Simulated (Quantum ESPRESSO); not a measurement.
# LiF (Fm-3m): phonons against volume, part 3 of 8

Wanted: mode Grüneisen parameters of LiF and a free-energy fit over volumes.

Measurements to reproduce:
- volume expansion coefficient 99.6 1e-6/K and heat capacity C_P per formula unit 42 J/mol/K near room temperature (given in “High-Throughput Prediction of Finite-Temperature Properties using the Quasi-Harmonic Approximation”, 2016, arXiv:1603.06924)
- volume expansion coefficient 106.5 1e-6/K near room temperature (given in “Descriptors for thermal expansion in solids”, 2017, arXiv:1701.03966)

Quantum ESPRESSO 7.5; DFT PBE, scalar-relativistic, plane waves, GBRV ultrasoft pseudopotentials.

So far. Step 2 (Probe on a coarse mesh): The start is under 2.1 GPa at this level and looks like an insulator or semiconductor on this mesh. Step 3 (Relaxation): After the last step pw.x solved the final cell once more on a basis chosen for it, which moves the energy without moving the atoms.

**4. Self-consistent run**

A tight ground state at this cell gives the energy of this member; its pressure is the stress at this cutoff, which can carry an offset from the finite basis.

scf.in

```
&CONTROL
  calculation = 'scf'
  prefix      = 'x'
  outdir      = './tmp'
  pseudo_dir  = './pseudo'
  tprnfor     = .true.
  tstress     = .true.
/
&SYSTEM
  ibrav       = 0
  nat         = 2
  ntyp        = 2
  ecutwfc     = 45.0
  ecutrho     = 270.0
  occupations = 'fixed'
  nbnd        = 7
/
&ELECTRONS
  conv_thr         = 1.0d-12
  mixing_beta      = 0.7
  electron_maxstep = 100
/
ATOMIC_SPECIES
 Li      6.9400  Li.upf
 F      18.9984  F.upf
CELL_PARAMETERS angstrom
     0.000000000    2.032780979    2.032780979
     2.032780979    0.000000000    2.032780979
     2.032780979    2.032780979    0.000000000
ATOMIC_POSITIONS crystal
 Li     0.000000000   0.000000000   0.000000000
 F      0.500000000   0.500000000   0.500000000
K_POINTS automatic
 12 12 12 0 0 0
```

Started as:

```
$ OMP_NUM_THREADS=1 mpirun -n 4 pw.x -nk 4 -in scf.in > scf.out
```

What it wrote:

```text
[banner, memory and clock lines left out]
Program PWSCF v.7.5

     Message from routine setup:
     using ibrav=0 with symmetry is DISCOURAGED, use correct ibrav instead

     G-vector sticks info

     bravais-lattice index     =            0
     lattice parameter (alat)  =       5.4326  a.u.
     unit-cell volume          =     113.3701 (a.u.)^3
     number of atoms/cell      =            2
     number of atomic types    =            2
     number of electrons       =        10.00
     number of Kohn-Sham states=            7
     kinetic-energy cutoff     =      45.0000  Ry
     charge density cutoff     =     270.0000  Ry
     scf convergence threshold =      1.0E-12
     mixing beta               =       0.7000
     number of iterations used =            8  plain     mixing
     Exchange-correlation=  SLA  PW   PBX  PBC
                           (   1   4   3   4   0   0   0)

     celldm(1)=   5.432559  celldm(2)=   0.000000  celldm(3)=   0.000000
     celldm(4)=   0.000000  celldm(5)=   0.000000  celldm(6)=   0.000000

     crystal axes: (cart. coord. in units of alat)
               a(1) = (   0.000000   0.707107   0.707107 )
               a(2) = (   0.707107   0.000000   0.707107 )
               a(3) = (   0.707107   0.707107   0.000000 )

     reciprocal axes: (cart. coord. in units 2 pi/alat)
               b(1) = ( -0.707107  0.707107  0.707107 )
               b(2) = (  0.707107 -0.707107  0.707107 )
               b(3) = (  0.707107  0.707107 -0.707107 )

     PseudoPot. # 1 for Li read from file:
     ./pseudo/Li.upf
     Pseudo is Ultrasoft, Zval =  3.0
     Using radial grid of  751 points,  5 beta functions with:
                l(1) =   0
                l(2) =   0
                l(3) =   0
                l(4) =   1
                l(5) =   1
     Q(r) pseudized with 10 coefficients,  rinner =    1.150   1.150   1.150

     PseudoPot. # 2 for F  read from file:
     ./pseudo/F.upf
     Pseudo is Ultrasoft, Zval =  7.0
     Using radial grid of  799 points,  4 beta functions with:
                l(1) =   0
                l(2) =   0
                l(3) =   1
                l(4) =   1
     Q(r) pseudized with  8 coefficients,  rinner =    0.950   0.950   0.950

     atomic species   valence    mass     pseudopotential
     Li                3.00     6.94000     Li( 1.00)
     F                 7.00    18.99840     F ( 1.00)

     48 Sym. Ops., with inversion, found

   Cartesian axes

     site n.     atom                  positions (alat units)
         1        Li     tau(   1) = (   0.0000000   0.0000000   0.0000000  )
         2        F      tau(   2) = (   0.7071068   0.7071068   0.7071068  )

     number of k points=    72
                       cart. coord. in units 2pi/alat
        k(    1) = (   0.0000000   0.0000000   0.0000000), wk =   0.0011574
        k(    2) = (   0.0589256   0.0589256  -0.0589256), wk =   0.0092593
        k(    3) = (   0.1178511   0.1178511  -0.1178511), wk =   0.0092593
        k(    4) = (   0.1767767   0.1767767  -0.1767767), wk =   0.0092593
        k(    5) = (   0.2357023   0.2357023  -0.2357023), wk =   0.0092593
        k(    6) = (   0.2946278   0.2946278  -0.2946278), wk =   0.0092593
        k(    7) = (  -0.3535534  -0.3535534   0.3535534), wk =   0.0046296
        k(    8) = (   0.1178511   0.0000000  -0.0000000), wk =   0.0069444
        k(    9) = (   0.1767767   0.0589256  -0.0589256), wk =   0.0277778
        k(   10) = (   0.2357023   0.1178511  -0.1178511), wk =   0.0277778
        k(   11) = (   0.2946278   0.1767767  -0.1767767), wk =   0.0277778
        k(   12) = (   0.3535534   0.2357023  -0.2357023), wk =   0.0277778
        k(   13) = (  -0.2946278  -0.4124790   0.4124790), wk =   0.0277778
        k(   14) = (  -0.2357023  -0.3535534   0.3535534), wk =   0.0277778
        k(   15) = (  -0.1767767  -0.2946278   0.2946278), wk =   0.0277778
        k(   16) = (  -0.1178511  -0.2357023   0.2357023), wk =   0.0277778
[...]
k(   65) = (  -0.2357023  -0.4714045   0.7071068), wk =   0.0277778
        k(   66) = (  -0.1767767  -0.4124790   0.6481812), wk =   0.0555556
        k(   67) = (  -0.1178511  -0.3535534   0.5892557), wk =   0.0277778
        k(   68) = (  -0.1178511  -0.4714045   0.7071068), wk =   0.0277778
        k(   69) = (  -0.0589256  -0.4124790   0.6481812), wk =   0.0555556
        k(   70) = (   0.0000000  -0.3535534   0.5892557), wk =   0.0277778
        k(   71) = (  -0.7071068   0.2357023   0.0000000), wk =   0.0138889
        k(   72) = (  -0.7071068   0.3535534   0.0000000), wk =   0.0069444

     Dense  grid:     8441 G-vectors     FFT dimensions: (  30,  30,  30)

     Smooth grid:     4645 G-vectors     FFT dimensions: (  24,  24,  24)

     Initial potential from superposition of free atoms

     starting charge       9.5493, renormalised to      10.0000
     Starting wfcs are    9 randomized atomic wfcs

     per-process dynamical memory:    11.6 Mb

     Self-consistent Calculation

     iteration #  1     ecut=    45.00 Ry     beta= 0.70
     Davidson diagonalization with overlap
     ethr =  1.00E-02,  avg # of iterations =  3.0

     Threshold (ethr) on eigenvalues was too large:
     Diagonalizing with lowered threshold

     Davidson diagonalization with overlap
     ethr =  2.95E-04,  avg # of iterations =  2.0

     total energy              =     -63.35961587 Ry
     estimated scf accuracy    <       0.03192099 Ry

     iteration #  2     ecut=    45.00 Ry     beta= 0.70
     Davidson diagonalization with overlap
     ethr =  3.19E-04,  avg # of iterations =  2.1

     total energy              =     -63.36235709 Ry
     estimated scf accuracy    <       0.00866800 Ry

     iteration #  3     ecut=    45.00 Ry     beta= 0.70
     Davidson diagonalization with overlap
     ethr =  8.67E-05,  avg # of iterations =  2.0

     total energy              =     -63.36483601 Ry
     estimated scf accuracy    <       0.00125592 Ry

     iteration #  4     ecut=    45.00 Ry     beta= 0.70
     Davidson diagonalization with overlap
     ethr =  1.26E-05,  avg # of iterations =  2.9

     total energy              =     -63.36505720 Ry
     estimated scf accuracy    <       0.00000759 Ry

     iteration #  5     ecut=    45.00 Ry     beta= 0.70
     Davidson diagonalization with overlap
     ethr =  7.59E-08,  avg # of iterations =  4.1

     total energy              =     -63.36506492 Ry
     estimated scf accuracy    <       0.00000364 Ry

     iteration #  6     ecut=    45.00 Ry     beta= 0.70
     Davidson diagonalization with overlap
     ethr =  3.64E-08,  avg # of iterations =  2.0

[...]
total energy              =     -63.36506602 Ry
     estimated scf accuracy    <          1.9E-11 Ry

     iteration # 10     ecut=    45.00 Ry     beta= 0.70
     Davidson diagonalization with overlap
     ethr =  1.86E-13,  avg # of iterations =  1.7

     total energy              =     -63.36506602 Ry
     estimated scf accuracy    <          1.6E-12 Ry

     iteration # 11     ecut=    45.00 Ry     beta= 0.70
     Davidson diagonalization with overlap
     ethr =  1.00E-13,  avg # of iterations =  1.2

     End of self-consistent calculation

          k = 0.0000 0.0000 0.0000 (   561 PWs)   bands (ev):

   -40.2859 -19.2431   0.6511   0.6511   0.6511   9.4749  24.2333

          k = 0.0589 0.0589-0.0589 (   573 PWs)   bands (ev):

   -40.2825 -19.2173   0.4532   0.6357   0.6357   9.6838  22.1482

          k = 0.1179 0.1179-0.1179 (   570 PWs)   bands (ev):

   -40.2730 -19.1459  -0.0514   0.5942   0.5942  10.1978  19.9502

          k = 0.1768 0.1768-0.1768 (   576 PWs)   bands (ev):

   -40.2600 -19.0455  -0.6763   0.5389   0.5389  10.7634  18.3494

          k = 0.2357 0.2357-0.2357 (   589 PWs)   bands (ev):

   -40.2470 -18.9415  -1.2488   0.4853   0.4853  11.1412  17.4462

          k = 0.2946 0.2946-0.2946 (   589 PWs)   bands (ev):

   -40.2375 -18.8629  -1.6435   0.4471   0.4471  11.2713  17.1135

          k =-0.3536-0.3536 0.3536 (   580 PWs)   bands (ev):

   -40.2340 -18.8336  -1.7837   0.4333   0.4333  11.2852  17.0550

          k = 0.1179 0.0000-0.0000 (   565 PWs)   bands (ev):

   -40.2813 -19.2083   0.4723   0.5848   0.5848   9.7636  22.7523

          k = 0.1768 0.0589-0.0589 (   570 PWs)   bands (ev):

   -40.2739 -19.1510   0.0858   0.5126   0.5599  10.2041  20.5539

          k = 0.2357 0.1179-0.1179 (   575 PWs)   bands (ev):

   -40.2621 -19.0584  -0.4954   0.4395   0.5101  10.7975  18.7246

          k = 0.2946 0.1768-0.1768 (   580 PWs)   bands (ev):

   -40.2492 -18.9534  -1.0765   0.3854   0.4292  11.2890  17.5601

          k = 0.3536 0.2357-0.2357 (   585 PWs)   bands (ev):

   -40.2386 -18.8644  -1.5209   0.3397   0.3640  11.5272  17.0255

          k =-0.2946-0.4125 0.4125 (   579 PWs)   bands (ev):

   -40.2331 -18.8177  -1.7390   0.2664   0.3802  11.5772  16.8736

          k =-0.2357-0.3536 0.3536 (   581 PWs)   bands (ev):

   -40.2343 -18.8280  -1.6896   0.2291   0.4293  11.5642  16.8776

          k =-0.1768-0.2946 0.2946 (   583 PWs)   bands (ev):

   -40.2417 -18.8919  -1.3829   0.2384   0.4987  11.4575  17.0945

          k =-0.1179-0.2357 0.2357 (   580 PWs)   bands (ev):

   -40.2535 -18.9898  -0.8806   0.2943   0.5708  11.1229  17.7912

          k =-0.0589-0.1768 0.1768 (   570 PWs)   bands (ev):

[...]
k =-0.0000-0.1179 0.1179 (   565 PWs)   bands (ev):

[...]
k = 0.2357 0.0000-0.0000 (   572 PWs)   bands (ev):

[...]
k = 0.2946 0.0589-0.0589 (   576 PWs)   bands (ev):

[...]
k = 0.3536 0.1179-0.1179 (   579 PWs)   bands (ev):

[...]
k = 0.4125 0.1768-0.1768 (   583 PWs)   bands (ev):

[...]
k =-0.2357-0.4714 0.4714 (   574 PWs)   bands (ev):

[...]
k =-0.1768-0.4125 0.4125 (   576 PWs)   bands (ev):

[...]
k =-0.1179-0.3536 0.3536 (   583 PWs)   bands (ev):

[...]
k =-0.0589-0.2946 0.2946 (   576 PWs)   bands (ev):

[...]
k = 0.0000-0.2357 0.2357 (   580 PWs)   bands (ev):

[...]
k = 0.3536 0.0000 0.0000 (   576 PWs)   bands (ev):

[...]
k = 0.4125 0.0589-0.0589 (   576 PWs)   bands (ev):

[...]
k = 0.4714 0.1179-0.1179 (   583 PWs)   bands (ev):

[...]
k =-0.1768-0.5303 0.5303 (   579 PWs)   bands (ev):

[...]
k =-0.1179-0.4714 0.4714 (   578 PWs)   bands (ev):

[...]
k =-0.0589-0.4125 0.4125 (   579 PWs)   bands (ev):

[...]
k = 0.0000-0.3536 0.3536 (   574 PWs)   bands (ev):

[...]
k = 0.4714 0.0000-0.0000 (   576 PWs)   bands (ev):

[...]
k = 0.5303 0.0589-0.0589 (   583 PWs)   bands (ev):

[...]
k =-0.1179-0.5893 0.5893 (   576 PWs)   bands (ev):

[...]
k =-0.0589-0.5303 0.5303 (   578 PWs)   bands (ev):

[...]
k = 0.5893 0.0000-0.0000 (   576 PWs)   bands (ev):

[...]
k = 0.0000-0.5893 0.5893 (   582 PWs)   bands (ev):

[...]
k =-0.7071 0.0000 0.0000 (   588 PWs)   bands (ev):

[...]
k = 0.2357 0.1179 0.0000 (   571 PWs)   bands (ev):

[...]
k = 0.2946 0.1768-0.0589 (   577 PWs)   bands (ev):

[...]
k = 0.3536 0.2357-0.1179 (   581 PWs)   bands (ev):

[...]
k = 0.3536 0.1179 0.0000 (   578 PWs)   bands (ev):

[...]
k = 0.4125 0.1768-0.0589 (   579 PWs)   bands (ev):

[...]
k = 0.0000-0.2357 0.3536 (   582 PWs)   bands (ev):

[...]
k = 0.4714 0.1179-0.0000 (   581 PWs)   bands (ev):

[...]
k =-0.1179-0.5893 0.7071 (   581 PWs)   bands (ev):

[...]
k =-0.0589-0.5303 0.6482 (   582 PWs)   bands (ev):

[...]
k =-0.0000-0.4714 0.5893 (   580 PWs)   bands (ev):

[...]
k =-0.7071 0.1179-0.0000 (   582 PWs)   bands (ev):

[...]
k =-0.2357-0.4714 0.7071 (   583 PWs)   bands (ev):

   -40.2314 -18.7565  -1.3826  -0.5449   0.1538  13.2140  16.3659

          k =-0.1768-0.4125 0.6482 (   574 PWs)   bands (ev):

   -40.2254 -18.6925  -1.4624  -0.8316   0.0797  13.7887  15.9171

          k =-0.1179-0.3536 0.5893 (   574 PWs)   bands (ev):

   -40.2233 -18.6688  -1.4784  -0.9450   0.0480  13.9939  15.7927

          k =-0.1179-0.4714 0.7071 (   572 PWs)   bands (ev):

   -40.2229 -18.6481  -1.6820  -0.7635  -0.0804  14.5303  16.0094

          k =-0.0589-0.4125 0.6482 (   581 PWs)   bands (ev):

   -40.2207 -18.6257  -1.5475  -1.0595  -0.0839  14.9753  15.6189

          k = 0.0000-0.3536 0.5893 (   578 PWs)   bands (ev):

   -40.2216 -18.6421  -1.3120  -1.2463  -0.0217  14.6641  15.5549

          k =-0.7071 0.2357 0.0000 (   584 PWs)   bands (ev):

   -40.2199 -18.6059  -1.8012  -0.8423  -0.1657  15.2899  15.8930

          k =-0.7071 0.3536 0.0000 (   604 PWs)   bands (ev):

   -40.2197 -18.6120  -1.3388  -1.3388  -0.1184  15.4848  15.4848

     highest occupied, lowest unoccupied level (ev):     0.6511    9.4749

!    total energy              =     -63.36506602 Ry
     estimated scf accuracy    <          2.8E-13 Ry

     The total energy is the sum of the following terms:
     one-electron contribution =     -27.59996852 Ry
     hartree contribution      =      17.72877906 Ry
     xc contribution           =     -12.92392334 Ry
     ewald contribution        =     -40.56995321 Ry

     convergence has been achieved in  11 iterations

     Forces acting on atoms (cartesian axes, Ry/au):

     atom    1 type  1   force =     0.00000000    0.00000000    0.00000000
     atom    2 type  2   force =     0.00000000    0.00000000    0.00000000

     Total force =     0.000000     Total SCF correction =     0.000000

     Computing stress (Cartesian axis) and pressure

          total   stress  (Ry/bohr**3)                   (kbar)     P=        0.16
   0.00000107  -0.00000000  -0.00000000            0.16       -0.00       -0.00
  -0.00000000   0.00000107  -0.00000000           -0.00        0.16       -0.00
  -0.00000000  -0.00000000   0.00000107           -0.00       -0.00        0.16

     XML data file, charge density, pseudopotentials, collected wavefunctions
```

The job ended after 2.6 s (4 MPI ranks of Arm Neoverse V1, shared host).

On a basis chosen for the relaxed cell the pressure is 0.016 GPa, small enough for phonons.

[end of part 3 of 8]

[Logs are printed without paths, hosts, clocks, repeated set-up lines and the standing remarks that a program may print on its own settings, such as how far it seeks lower states.]

[Hosts, paths, dates, database ids (printed as entryN), source tags and the programs' standing remarks are cut or masked in the printed files.]

[A step with changed settings may run another functional than the one named; its input shows which.]

[Of the runs on displaced cells, only some may be shown.]
